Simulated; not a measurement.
# Cost against accuracy in the optics of Sr2GaSbO6

Aim: to see which settings the spectrum of Sr2GaSbO6 depends on, and what each costs.

Program: an electronic-structure code. Level of theory: DFT, PBE, plane-wave PAW, default files, scalar-relativistic, independent-particle optical response without local fields. Results are calculated unless marked as measured.

## 1. The starting structure

Symmetry: Fm-3m, No. 225, cubic system. Conventional cell: a = 7.977 Å, b = 7.977 Å, c = 7.977 Å, α = 90.00°, β = 90.00°, γ = 90.00°. Sb has 6 O at 1.99 Å nearest. Nearest to Sr lie 12 O at 2.82 Å. Nearest to Ga lie 6 O at 2.00 Å. Nearest to O lie 1 Sb at 1.99 Å and 1 Ga at 2.00 Å and 4 Sr at 2.82 Å. Farther neighbours and most contacts between anions are not listed.

## 2. Spectrum

The spectrum is a sum over vertical transitions between filled and empty bands at the fixed density, so many empty bands are needed.

input.yaml reads:

```yaml
crystal:
  lattice:
    - [0.0, 3.988719, 3.988719]
    - [3.988719, 0.0, 3.988719]
    - [3.988719, 3.988719, 0.0]
  atoms:
    - { symbol: Sb, position: [0.5, 0.5, 0.5] }
    - { symbol: Sr, position: [0.75, 0.75, 0.75] }
    - { symbol: Sr, position: [0.25, 0.25, 0.25] }
    - { symbol: Ga, position: [0.0, 0.0, 0.0] }
    - { symbol: O, position: [0.250112, 0.749888, 0.749888] }
    - { symbol: O, position: [0.250112, 0.749888, 0.250112] }
    - { symbol: O, position: [0.749888, 0.250112, 0.250112] }
    - { symbol: O, position: [0.749888, 0.749888, 0.250112] }
    - { symbol: O, position: [0.250112, 0.250112, 0.749888] }
    - { symbol: O, position: [0.749888, 0.250112, 0.749888] }
kpoints:
  mp_grid: { grid: [5, 5, 5] }
scf:
  occupations: { method: fixed }
hamiltonian:
  xc: pbe
  pseudopotentials: { kind: paw }
output:
  optics:
    e_range: [0, 15]
    de: 0.05
    sigma: 0.1
    nscf_kmesh: { grid: [6, 6, 6] }
    bands: { spectra_wanted_up_to: 15 }
```

Run with:

```
$ dft run input.yaml --threads 4 --pin off --max-ram 8192MiB --backend cpu --events-out ev --progress --plain --runs-dir out
```

Numbers of over 12 decimals in the logs are rounded to 6 here.

The program printed:

```text
[...]
Crystal: 10 atoms, lattice volume = 126.920 Å³
Basis set: ecut = 420 eV, 2445 PW (Γ)
Bands: 52, of which v1, the nominal top of the filled ones, is band 42 counted from 1 (41 counted from 0)
[...]
Space group: Fm-3m (ITA 225), of the structure as read, at distance tolerance 5.0e-5 Å
k-points: 10 of 125
[...]
preconditioner: auto → Resta (q_TF=auto, 2.547 Å⁻¹)  ε∞=3.6  [insulator: Δε(μ)=0.768 eV  Ē_g=18.316 eV  n_scr=26 (ndim 8)  ℏωp=29.5 eV  f_vac=0.001  ε∞_Penn≈3.6]
[...]
SCF 1 converged in 10 iterations: F = -20767.377586 eV  dr2 = 2.75e-12
[...]
SCF converged after 10 iterations
Free energy (F): -20767.377586 eV
[...]
Fermi energy:    9.498756 eV
[...]
(head of the table of spectra)
# eps_inf(xx yy zz) = 4.664638 4.664638 4.664638
# eps_inf_bands = all
# eps_inf_summed_bands(xx yy zz) = 4.539131 4.539131 4.539131
# eps_inf_completed(xx yy zz) = 4.664638 4.664638 4.664638
# k_sum = mesh_cells
# eps2_relative_error = 0.0010
# eps_inf_relative_error = 0.0040
# f_sum_n_eff(xx yy zz) = 46.132042 46.132042 46.132042 of n_electrons = 84.000000
# f_sum_n_eff_momentum_only(xx yy zz) = 45.184511 45.184511 45.184511
# n_bands = 91
# n_bands_set_by = photon_energy
# valid_up_to_ev = 25.102817
# evaluated_top_ev = 60.300000
# all_electron_strengths = true
# band_completion = completed
# lanczos_steps = 8
# wanted_up_to_ev = 15.000000
# change_inside_cells = 0.0008 (estimated)
```

Run time: 82 s. Hardware: 4 threads of Arm Neoverse N1, shared host; peak memory 1.2 GiB; 4 min of CPU time.

Read-outs, printed or worked out from the files:

- electronic dielectric constant ε∞, mean over x, y and z (by symmetry where fewer were run): 4.665
- absorption onset, first axis (α over 10⁴ cm⁻¹, or the direct gap if that lies higher): 1.583 eV
- main peak of Im epsilon, first axis: 7.659 eV
- photocurrent from vertical transitions in a film 500 nm thick on a perfect mirror (two passes), AM1.5G, no front reflection, all carriers collected: 26.53 mA/cm²
- least direct gap on the mesh: 0.7454 eV
- bands summed: 91
- spectra valid up to: 25.10 eV
- program's estimate of the k-sum error in Im epsilon: 0.1 %
- electrons in the f-sum: 46.13

The Im ε, any direction has structure finer than the step of the table below, so its rows give means over 0.5 eV, whole bins alone (the curve runs from 0 to 15 eV). Peaks (eV: height): 7.65: 6.84, 10.70: 3.40, 12.95: 3.42.

The Im ε, any direction by photon energy; means over each step:

| photon energy (eV) | Im ε, any direction |
| --- | --- |
| 1.0 | 2.8e-4 |
| 1.5 | 0.209 |
| 2.0 | 0.863 |
| 2.5 | 0.966 |
| 3.0 | 0.977 |
| 3.5 | 0.989 |
| 4.0 | 1.03 |
| 4.5 | 1.18 |
| 5.0 | 1.08 |
| 5.5 | 1.06 |
| 6.0 | 2.70 |
| 6.5 | 3.05 |
| 7.0 | 3.91 |
| 7.5 | 6.05 |
| 8.0 | 5.74 |
| 8.5 | 4.97 |
| 9.0 | 5.14 |
| 9.5 | 4.20 |
| 10.0 | 2.98 |
| 10.5 | 2.82 |
| 11.0 | 2.57 |
| 11.5 | 2.77 |
| 12.0 | 1.90 |
| 12.5 | 2.26 |
| 13.0 | 3.10 |
| 13.5 | 2.53 |
| 14.0 | 1.79 |
| 14.5 | 1.40 |

## 3. Bands of the ground state alone

The geometry of step 2 again, with the band count changed.

How many empty bands does the window need?

Changes to input.yaml since step 2:

```diff
@@ -20,2 +20,3 @@
   occupations: { method: fixed }
+  n_extra_bands: 22
 hamiltonian:
@@ -29,2 +30,2 @@
     nscf_kmesh: { grid: [6, 6, 6] }
-    bands: { spectra_wanted_up_to: 15 }
+    bands: scf
```

The program printed:

```text
[...]
Crystal: 10 atoms, lattice volume = 126.920 Å³
Basis set: ecut = 420 eV, 2445 PW (Γ)
Bands: 64, of which v1, the nominal top of the filled ones, is band 42 counted from 1 (41 counted from 0)
[...]
k-points: 10 of 125
[...]
SCF 1 converged in 10 iterations: F = -20767.377586 eV  dr2 = 1.45e-12
[...]
SCF converged after 10 iterations
Free energy (F): -20767.377586 eV
[...]
Fermi energy:    9.498756 eV
[...]
(head of the table of spectra)
# eps_inf(xx yy zz) = 4.213180 4.213180 4.213180
# eps_inf_bands = summed_by_request
# eps_inf_summed_bands(xx yy zz) = 4.213180 4.213180 4.213180
# k_sum = mesh_cells
# eps2_relative_error = 0.0021
# eps_inf_relative_error = 0.0037
# f_sum_n_eff(xx yy zz) = 31.806784 31.806784 31.806784 of n_electrons = 84.000000
# f_sum_n_eff_momentum_only(xx yy zz) = 34.199144 34.199144 34.199144
# n_bands = 64
# valid_up_to_ev = 12.777088
# loss_band_truncation_warned_of = loss_summed_bands_xx loss_summed_bands_yy loss_summed_bands_zz
# evaluated_top_ev = 47.650000
# all_electron_strengths = true
```

Elapsed: 43 s, on 4 threads; peak memory 1.1 GiB; 2 min of CPU time.

Read-outs, printed or worked out from the files:

* electronic dielectric constant ε∞, mean over x, y and z (by symmetry where fewer were run): 4.213
* absorption onset, first axis (α over 10⁴ cm⁻¹, or the direct gap if that lies higher): 1.577 eV
* main peak of Im epsilon, first axis: 7.660 eV
* photocurrent from vertical transitions in a film 500 nm thick on a perfect mirror (two passes), AM1.5G, no front reflection, all carriers collected: 26.78 mA/cm²
* bands summed: 64
* spectra valid up to: 12.78 eV
* program's estimate of the k-sum error in Im epsilon: 0.21 %
* electrons in the f-sum: 31.81

The runs together. The Im ε by photon energy; read off at these points:

```
photon energy (eV)  base run  bands of the ground state alone
              1.00    2.5e-4                           2.5e-4
              1.50    0.0768                           0.0822
              2.00     0.884                            0.887
              2.50     0.969                            0.969
              3.00     0.976                            0.977
              3.50     0.988                            0.988
              4.00      1.03                             1.03
              4.50      1.17                             1.17
              5.00      1.09                             1.09
              5.50     0.864                            0.865
              6.00      2.76                             2.76
              6.50      2.95                             2.95
              7.00      3.78                             3.78
              7.50      6.09                             6.09
              7.65      6.84                             6.85
              8.00      5.68                             5.69
              8.50      4.88                             4.89
              9.00      5.27                             5.28
              9.50      4.08                             4.08
             10.00      2.92                             2.92
             10.50      2.88                             2.88
             10.70      3.40                             3.40
             11.00      2.38                             2.38
             11.50      2.89                             2.88
             12.00      1.78                             1.78
             12.50      2.38                             2.38
             13.00      3.38                                -
             13.50      2.51                                -
             14.00      1.78                                -
             14.50      1.44                                -
             15.00      1.25                                -
```

ε∞ goes from 4.66 to 4.21, the least direct gap stays at 0.745 eV, the onset stays at 1.58 eV and the main peak stays at 7.66 eV, in 53 % of the base run's time. This run lacks the estimate for the higher bands; the summed bands alone gave 4.54 in the other.

## 4. Coarser mesh, 3×3×3

A change of the response mesh tests the sum over the zone.

Changes to input.yaml since step 3:

```diff
@@ -20,3 +20,2 @@
   occupations: { method: fixed }
-  n_extra_bands: 22
 hamiltonian:
@@ -29,3 +28,3 @@
     sigma: 0.1
-    nscf_kmesh: { grid: [6, 6, 6] }
-    bands: scf
+    nscf_kmesh: { grid: [3, 3, 3] }
+    bands: { spectra_wanted_up_to: 15 }
```

The program printed:

```text
[...]
Crystal: 10 atoms, lattice volume = 126.920 Å³
Basis set: ecut = 420 eV, 2445 PW (Γ)
Bands: 52, of which v1, the nominal top of the filled ones, is band 42 counted from 1 (41 counted from 0)
[...]
k-points: 10 of 125
[...]
SCF 1 converged in 10 iterations: F = -20767.377586 eV  dr2 = 2.75e-12
[...]
SCF converged after 10 iterations
Free energy (F): -20767.377586 eV
[...]
Fermi energy:    9.498756 eV
[...]
(head of the table of spectra)
# eps_inf(xx yy zz) = 4.665976 4.665976 4.665976
# eps_inf_bands = all
# eps_inf_summed_bands(xx yy zz) = 4.536648 4.536648 4.536648
# eps_inf_completed(xx yy zz) = 4.665976 4.665976 4.665976
# k_sum = mesh_cells
# eps2_relative_error = 0.0036
# eps_inf_relative_error = 0.0044
# f_sum_n_eff(xx yy zz) = 45.856312 45.856312 45.856312 of n_electrons = 84.000000
# f_sum_n_eff_momentum_only(xx yy zz) = 45.015849 45.015849 45.015849
# n_bands = 90
# n_bands_set_by = photon_energy
# valid_up_to_ev = 24.582440
# evaluated_top_ev = 59.900000
# all_electron_strengths = true
# band_completion = completed
# lanczos_steps = 8
# wanted_up_to_ev = 15.000000
# change_inside_cells = 0.0022 (estimated)
```

It took 27 s on 4 threads; peak memory 0.89 GiB; 65 s of CPU time.

This step gave:

| Property | Result |
| --- | --- |
| electronic dielectric constant ε∞, mean over x, y and z (by symmetry where fewer were run) | 4.666 |
| absorption onset, first axis (α over 10⁴ cm⁻¹, or the direct gap if that lies higher) | 1.579 eV |
| main peak of Im epsilon, first axis | 7.656 eV |
| photocurrent from vertical transitions in a film 500 nm thick on a perfect mirror (two passes), AM1.5G, no front reflection, all carriers collected | 26.64 mA/cm² |
| bands summed | 90 |
| spectra valid up to | 24.58 eV |
| program's estimate of the k-sum error in Im epsilon | 0.36 % |
| electrons in the f-sum | 45.86 |

The Im ε has structure finer than the step of the table below, so its rows give means over 0.5 eV, whole bins alone (the curve runs from 0 to 15 eV). Peaks (eV: height): base run 7.65: 6.84, 10.70: 3.40, 12.95: 3.42; coarser mesh, 3×3×3 7.65: 6.85, 10.70: 3.37, 12.95: 3.44.

The runs together. Im ε against photon energy; means over each step:

```csv
photon energy (eV),base run,"coarser mesh, 3×3×3"
1.0,2.8e-4,2.9e-4
1.5,0.209,0.211
2.0,0.863,0.864
2.5,0.966,0.965
3.0,0.977,0.977
3.5,0.989,0.988
4.0,1.03,1.03
4.5,1.18,1.18
5.0,1.08,1.08
5.5,1.06,1.06
6.0,2.70,2.69
6.5,3.05,3.05
7.0,3.91,3.92
7.5,6.05,6.05
8.0,5.74,5.73
8.5,4.97,4.98
9.0,5.14,5.14
9.5,4.20,4.20
10.0,2.98,2.99
10.5,2.82,2.82
11.0,2.57,2.59
11.5,2.77,2.75
12.0,1.90,1.90
12.5,2.26,2.26
13.0,3.10,3.10
13.5,2.53,2.53
14.0,1.79,1.80
14.5,1.40,1.40
```

ε∞ hardly moves (4.665 to 4.666), the least direct gap stays at 0.745 eV, the onset stays at 1.58 eV and the main peak stays at 7.66 eV, in 33 % of the base run's time.

## 5. Norm-conserving files

Norm-conserving potentials need a higher cutoff and treat the core region otherwise than PAW, so they check the potentials.

This step: DFT, PBE, plane waves, norm-conserving files, scalar-relativistic, independent-particle optical response without local fields.

Changes to input.yaml since step 4:

```diff
@@ -22,3 +22,3 @@
   xc: pbe
-  pseudopotentials: { kind: paw }
+  pseudopotentials: { kind: nc }
 output:
@@ -28,3 +28,3 @@
     sigma: 0.1
-    nscf_kmesh: { grid: [3, 3, 3] }
+    nscf_kmesh: { grid: [6, 6, 6] }
     bands: { spectra_wanted_up_to: 15 }
```

The program printed:

```text
[...]
Crystal: 10 atoms, lattice volume = 126.920 Å³
Basis set: ecut = 1240 eV, 12627 PW (Γ)
Bands: 52, of which v1, the nominal top of the filled ones, is band 42 counted from 1 (41 counted from 0)
[...]
k-points: 10 of 125
[...]
SCF 1 converged in 8 iterations: F = -9316.706618 eV  dr2 = 3.62e-8
[...]
SCF converged after 8 iterations
Free energy (F): -9316.706618 eV
[...]
Fermi energy:    9.784824 eV
[...]
(head of the table of spectra)
# eps_inf(xx yy zz) = 4.691509 4.691509 4.691509
# eps_inf_bands = all
# eps_inf_summed_bands(xx yy zz) = 4.557847 4.557847 4.557847
# eps_inf_completed(xx yy zz) = 4.691509 4.691509 4.691509
# k_sum = mesh_cells
# eps2_relative_error = 0.0013
# eps_inf_relative_error = 0.0041
# f_sum_n_eff(xx yy zz) = 46.946185 46.946185 46.946185 of n_electrons = 84.000000
# f_sum_n_eff_momentum_only(xx yy zz) = 51.180009 51.180009 51.180009
# n_bands = 91
# n_bands_set_by = photon_energy
# valid_up_to_ev = 25.131597
# evaluated_top_ev = 60.350000
# band_completion = completed
# lanczos_steps = 14
# wanted_up_to_ev = 15.000000
# change_inside_cells = 0.0008 (estimated)
```

Run time: 3.6 min. Hardware: 4 threads; peak memory 2 GiB.

Read-outs, printed or worked out from the files:

* electronic dielectric constant ε∞, mean over x, y and z (by symmetry where fewer were run): 4.692
* absorption onset, first axis (α over 10⁴ cm⁻¹, or the direct gap if that lies higher): 1.574 eV
* main peak of Im epsilon, first axis: 7.659 eV
* photocurrent from vertical transitions in a film 500 nm thick on a perfect mirror (two passes), AM1.5G, no front reflection, all carriers collected: 26.84 mA/cm²
* least direct gap on the mesh: 0.7323 eV
* bands summed: 91
* spectra valid up to: 25.13 eV
* program's estimate of the k-sum error in Im epsilon: 0.13 %
* electrons in the f-sum: 46.95

The Im ε has structure finer than the step of the table below, so its rows give means over 0.5 eV, whole bins alone (the curve runs from 0 to 15 eV). Peaks (eV: height): base run 7.65: 6.84, 10.70: 3.40, 12.95: 3.42; norm-conserving files 7.65: 6.86, 10.65: 3.37, 12.95: 3.46.

The runs together. Im ε against photon energy; means over each step:

| photon energy (eV) | base run | norm-conserving files |
| --- | --- | --- |
| 1.0 | 2.8e-4 | 3.1e-4 |
| 1.5 | 0.209 | 0.222 |
| 2.0 | 0.863 | 0.868 |
| 2.5 | 0.966 | 0.964 |
| 3.0 | 0.977 | 0.975 |
| 3.5 | 0.989 | 0.986 |
| 4.0 | 1.03 | 1.03 |
| 4.5 | 1.18 | 1.18 |
| 5.0 | 1.08 | 1.07 |
| 5.5 | 1.06 | 1.07 |
| 6.0 | 2.70 | 2.69 |
| 6.5 | 3.05 | 3.02 |
| 7.0 | 3.91 | 3.90 |
| 7.5 | 6.05 | 6.06 |
| 8.0 | 5.74 | 5.75 |
| 8.5 | 4.97 | 5.01 |
| 9.0 | 5.14 | 5.17 |
| 9.5 | 4.20 | 4.21 |
| 10.0 | 2.98 | 2.98 |
| 10.5 | 2.82 | 2.82 |
| 11.0 | 2.57 | 2.58 |
| 11.5 | 2.77 | 2.76 |
| 12.0 | 1.90 | 1.91 |
| 12.5 | 2.26 | 2.28 |
| 13.0 | 3.10 | 3.13 |
| 13.5 | 2.53 | 2.53 |
| 14.0 | 1.79 | 1.79 |
| 14.5 | 1.40 | 1.42 |

ε∞ goes from 4.66 to 4.69, the least direct gap goes from 0.745 to 0.732 eV, the onset goes from 1.58 to 1.57 eV and the main peak stays at 7.66 eV, at 2.6 times the base run's time.

## 6. A changed input

In this try the input is made faulty on purpose, to show what that does.

This step: DFT, PBE, plane-wave PAW, default files, scalar-relativistic, independent-particle optical response without local fields.

Changes to input.yaml since step 5:

```diff
@@ -20,5 +20,6 @@
   occupations: { method: fixed }
+  max_iter: 60
 hamiltonian:
   xc: pbe
-  pseudopotentials: { kind: nc }
+  pseudopotentials: { kind: paw }
 output:
@@ -30 +31,2 @@
     bands: { spectra_wanted_up_to: 15 }
+    scheme: cold
```

The program printed:

```text
Error: YAML parse error: error: line 32 column 13: output.optics.scheme: cold is refused: its kernel is skewed, so a line and its antiresonant partner do not cancel as a pair of levels closes, which can overweight such pairs tenfold and more. Type one of fermi_dirac, gaussian, methfessel_paxton (the default is gaussian). cold is still served as scf.occupations.method
  --> <input>:32:13
   |
30 |     nscf_kmesh: { grid: [6, 6, 6] }
31 |     bands: { spectra_wanted_up_to: 15 }
32 |     scheme: cold
```

It took 0.02 s on 4 threads; peak memory 0.09 GiB.

The run ended with an error.

The fault put into the input: cold smearing asked as the line shape (output.optics.scheme = "cold").

The base run's input doesn't have this fault.

[end of part 1 of 2]

[Logs are printed without paths, hosts, clocks, repeated set-up lines and the standing remarks that a program may print on its own settings, such as how far it seeks lower states.]

[Hosts, paths, dates, database ids (printed as entryN), source tags and the programs' standing remarks are cut or masked in the printed files.]
